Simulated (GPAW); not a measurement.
# Magnetic state of CeB2C2 from several starts, part 2 of 2

Wanted: the moments of CeB2C2 and the energy of each order that was tried.

GPAW 26.7.0; PBE with U = 6 eV on Ce f; plane waves with GPAW's PAW setups, scalar-relativistic.

So far. Step 2 (Start 1: ferro ++): After 22 cycles the largest moment stands at 0.947 μB.

## (3) Run 2 (antiferro +-)

Another pattern of signs weighs the neighbour shells otherwise.

Input file order2.py:

```python
import json
import numpy as np
from ase import Atoms
from ase.parallel import paropen, parprint
from gpaw import GPAW

atoms = Atoms(['Ce', 'Ce', 'B', 'B', 'B', 'B', 'C', 'C', 'C', 'C'],
    cell=[[5.3958, 0.0, 0.0],
         [0.0, 5.3958, 0.0],
         [0.0, 0.0, 3.8442]],
    scaled_positions=[[0.0, 0.0, 0.0],
         [0.5, 0.5, 0.0],
         [0.361, 0.861, 0.5],
         [0.139, 0.361, 0.5],
         [0.639, 0.139, 0.5],
         [0.861, 0.639, 0.5],
         [0.16, 0.66, 0.5],
         [0.34, 0.16, 0.5],
         [0.84, 0.34, 0.5],
         [0.66, 0.84, 0.5]],
    pbc=True,
    magmoms=[1.0, -1.0, 0.0, 0.0, 0.0, 0.0, 0.0, 0.0, 0.0, 0.0])
atoms.calc = GPAW(mode={'name': 'pw', 'ecut': 700},
    xc='PBE',
    kpts={'size': (6, 6, 10), 'gamma': True},
    occupations={'name': 'fermi-dirac', 'width': 0.1},
    convergence={'density': 1e-05, 'energy': 1e-05},
    maxiter=200,
    setups={'Ce': ':f,6.0'},
    txt='order2.txt')
e = atoms.get_potential_energy(force_consistent=True)
res = {'free_energy': e, 'energy_sigma0': atoms.get_potential_energy(), 'fermi_energy': atoms.calc.get_fermi_level()}
res['moments'] = atoms.get_magnetic_moments().tolist()
res['total'] = atoms.get_magnetic_moment()
parprint('site moments (muB):', np.round(res['moments'], 3))
parprint(f"total moment: {res['total']:.3f} muB")
parprint(f'free energy: {e:.6f} eV')
atoms.calc.write('order2.gpw')
with paropen('results.json', 'w') as f:
    json.dump(res, f)
```

On the command line:

```bash
OMP_NUM_THREADS=1 mpirun -n 2 gpaw python order2.py > order2.log
```

Numbers of over 12 decimals in the logs are rounded to 6 here.

Log:

```text
Input parameters:
  mode=PW(ecut=700),
  convergence={'density': 1e-05, 'energy': 1e-05},
  kpts=MonkhorstPack(size=(6, 6, 10), gamma=True),
  maxiter=200,
  occupations=Occupations(name='fermi-dirac', width=0.1),
  setups={'Ce': ':f,6.0'},
  xc=XC(name='PBE')

Diagonalizing LCAO Hamiltonian
Converting LCAO to pw mode
    .------------.
   /|            |
  / |            |
 *  |   B   C    |
 |  BC       CB  |
 |  .-C---B------.
 | /            /
 |/      Ce    /
 Ce-----------*

Atoms  # Å, Bohr magnetons
|   | symbol |        x |        y |        z |    initial magnetic moments |
|---|--------|----------|----------|----------|-----------------------------|
| 0 |     Ce | 0.000000 | 0.000000 | 0.000000 | ( 0.0000,  0.0000,  1.0000) |
| 1 |     Ce | 2.697900 | 2.697900 | 0.000000 | ( 0.0000,  0.0000, -1.0000) |
| 2 |      B | 1.947884 | 4.645784 | 1.922100 | ( 0.0000,  0.0000,  0.0000) |
| 3 |      B | 0.750016 | 1.947884 | 1.922100 | ( 0.0000,  0.0000,  0.0000) |
| 4 |      B | 3.447916 | 0.750016 | 1.922100 | ( 0.0000,  0.0000,  0.0000) |
| 5 |      B | 4.645784 | 3.447916 | 1.922100 | ( 0.0000,  0.0000,  0.0000) |
| 6 |      C | 0.863328 | 3.561228 | 1.922100 | ( 0.0000,  0.0000,  0.0000) |
| 7 |      C | 1.834572 | 0.863328 | 1.922100 | ( 0.0000,  0.0000,  0.0000) |
| 8 |      C | 4.532472 | 1.834572 | 1.922100 | ( 0.0000,  0.0000,  0.0000) |
| 9 |      C | 3.561228 | 4.532472 | 1.922100 | ( 0.0000,  0.0000,  0.0000) |

Number of symmetries: 8

BZ-sampling:
  Number of BZ points: 360
  Number of IBZ points: 66

  Monkhorst-Pack size: [6, 6, 10]
  Monkhorst-Pack shift: [0.083333, 0.083333, 0.05]

Plane wave coefficients: 4736
Cutoff: 700.0 eV

Spin-components: 2 (collinear spins)
Bands:           36
Projectors:      56
Spin-degeneracy: 1
Datatype:        complex128

Parallelization:
  kpt:    2
  domain: 1
  band:   1

Density:
  Valence electrons: 52.0
  Components: 2
  Grid points: [35 35 24]
  Charge: 0.0  # |e|

Potential:
  Grid points: [35 35 24]

[... setups left out ...]
Reference energy: -488997.116060  # eV

convergence criteria:
- Maximum integral of absolute [dens]ity change: 1e-05 electrons / valence electron
- Maximum [total energy] change in last 3 cyles: 1e-05 eV / valence electron
- Maximum integral of absolute [eigenst]ate change: 4e-08 eV^2 / valence electron
maximum number of iterations: 200

SCF iterations
|iter     |      energy | eigst |  dens |  magmom |
|---------|-------------|-------|-------|---------|
|iter:   1|  -79.288241 | +0.97 |       |  -0.0000|
|iter:   2|  -78.359575 | -0.74 | -0.77 |  +0.0000|
|iter:   3|  -75.850694 | +0.33 | -0.83 |  -0.0010|
|iter:   4|  -74.858198 | -0.74 | -0.95 |  +0.0079|
|iter:   5|  -75.424229 | -0.92 | -1.34 |  -0.0576|
|iter:   6|  -74.970119 | -1.35 | -1.11 |  -0.0043|
[...]
[... 52 iterations left out ...]
[...]
|iter:  69|  -75.249992 | -2.76 | -1.70 |  -0.0347|
|iter:  70|  -75.192529 | -2.91 | -2.05 |  -0.0516|
|iter:  71|  -75.181067 | -3.10 | -1.93 |  -0.0420|
|iter:  72|  -75.196184 | -3.39 | -2.43 |  -0.0368|
```

Run time: 22 min. Hardware: 2 MPI ranks of Arm Neoverse V2, shared host; peak memory 1 GiB.

The run was cut off at its time limit.

It was cut off while still iterating. More time helps where the residual falls; where it has stalled, the mixing must change.

## (4) Start 3: no spin polarisation

This run holds no moments, which gives a state to set the others against.

nospin.py is the script of step 3 with these lines changed:

```diff
@@ -20,4 +20,3 @@
          [0.66, 0.84, 0.5]],
-    pbc=True,
-    magmoms=[1.0, -1.0, 0.0, 0.0, 0.0, 0.0, 0.0, 0.0, 0.0, 0.0])
+    pbc=True)
 atoms.calc = GPAW(mode={'name': 'pw', 'ecut': 700},
@@ -29,11 +28,7 @@
     setups={'Ce': ':f,6.0'},
-    txt='order2.txt')
+    txt='nospin.txt')
 e = atoms.get_potential_energy(force_consistent=True)
 res = {'free_energy': e, 'energy_sigma0': atoms.get_potential_energy(), 'fermi_energy': atoms.calc.get_fermi_level()}
-res['moments'] = atoms.get_magnetic_moments().tolist()
-res['total'] = atoms.get_magnetic_moment()
-parprint('site moments (muB):', np.round(res['moments'], 3))
-parprint(f"total moment: {res['total']:.3f} muB")
 parprint(f'free energy: {e:.6f} eV')
-atoms.calc.write('order2.gpw')
+atoms.calc.write('nospin.gpw')
 with paropen('results.json', 'w') as f:
```

On the command line:

```bash
OMP_NUM_THREADS=1 mpirun -n 2 gpaw python nospin.py > nospin.log
```

Log:

```text
free energy: -75.095307 eV

--- nospin.txt ---
Input parameters:
  mode=PW(ecut=700),
  convergence={'density': 1e-05, 'energy': 1e-05},
  kpts=MonkhorstPack(size=(6, 6, 10), gamma=True),
  maxiter=200,
  occupations=Occupations(name='fermi-dirac', width=0.1),
  setups={'Ce': ':f,6.0'},
  xc=XC(name='PBE')

Diagonalizing LCAO Hamiltonian
Converting LCAO to pw mode
    .------------.
   /|            |
[...]
|        ... |               |           |
|         18 |         7.695 |     2.000 |
|         19 |         7.695 |     2.000 |
|         20 |         8.817 |     2.000 |
|         21 |         8.896 |     2.000 |
[...]
|         31 |        12.753 |     0.000 |
|         32 |        12.830 |     0.000 |
|         33 |        12.830 |     0.000 |
|        ... |               |           |
|         35 |        13.237 |     0.000 |

No gap
No difference between direct/indirect transitions

[key lines of the parts left out:]
Free energy:     -75.095307
Converged in 45 steps
dipole moment: (-35.022437, -35.022437, -49.902987)  # |e|*Ang
Fermi level: 11.344
```

Run time: 7 min. Hardware: 2 MPI ranks; peak memory 0.78 GiB.

Numbers from this step:

| Item | Value |
| --- | --- |
| final state | non-magnetic (no spin polarisation) |

It lies 937 meV a seeded atom over the first start.

## (5) Ranking

These are free energies at a smearing of 0.1 eV, so its entropy term is in the differences. They are divided by the number of seeded atoms, so that cells of unlike size compare.

Orders:

```
               start    final state  typed order kept  energy over the lowest (meV a seeded atom)  largest site moment (μB)  net moment (μB a primitive cell)  mesh matched  CPU time (s)
            ferro ++  ferromagnetic               yes                                           0                    0.9467                             2.093           yes         836.1
no spin polarisation   non-magnetic                 -                                       937.2                         0                                 0           yes         841.6
```

## (6) What came out

| Property | Result |
| --- | --- |
| lower run | with moments |
| largest site moment | 0.947 μB |
| next state | non-magnetic, 937 meV a seeded atom higher |
| run without spin seeds, over the lowest | 937 meV a seeded atom |

**Reading.** No opposed order could be compared. The parallel start holds moments up to 0.947 μB. 1 start gave no converged result and is missing from the ranking; a lower order may hide there. Under a U a spinless open shell is left with part-filled orbitals, which the U penalises, so its energy is no clean measure of what the moments gain. No antiferromagnetic order was obtained, so the session says nothing on how the moments order. Open f shells have many stationary orbital fillings, so the state need not be the lowest, and spin-only moments miss the orbital part.

[Logs and program files are shortened in this print: banners, set-up blocks, solver, clock and traceback lines can be left out without a mark of their own.]

[Logs are printed without paths, hosts, clocks, repeated set-up lines and the standing remarks that a program may print on its own settings, such as how far it seeks lower states.]

[Hosts, paths, dates, database ids (printed as entryN), source tags and the programs' standing remarks are cut or masked in the printed files.]

[Where a cell is said to come from a database of computed structures, the database is the Materials Project.]
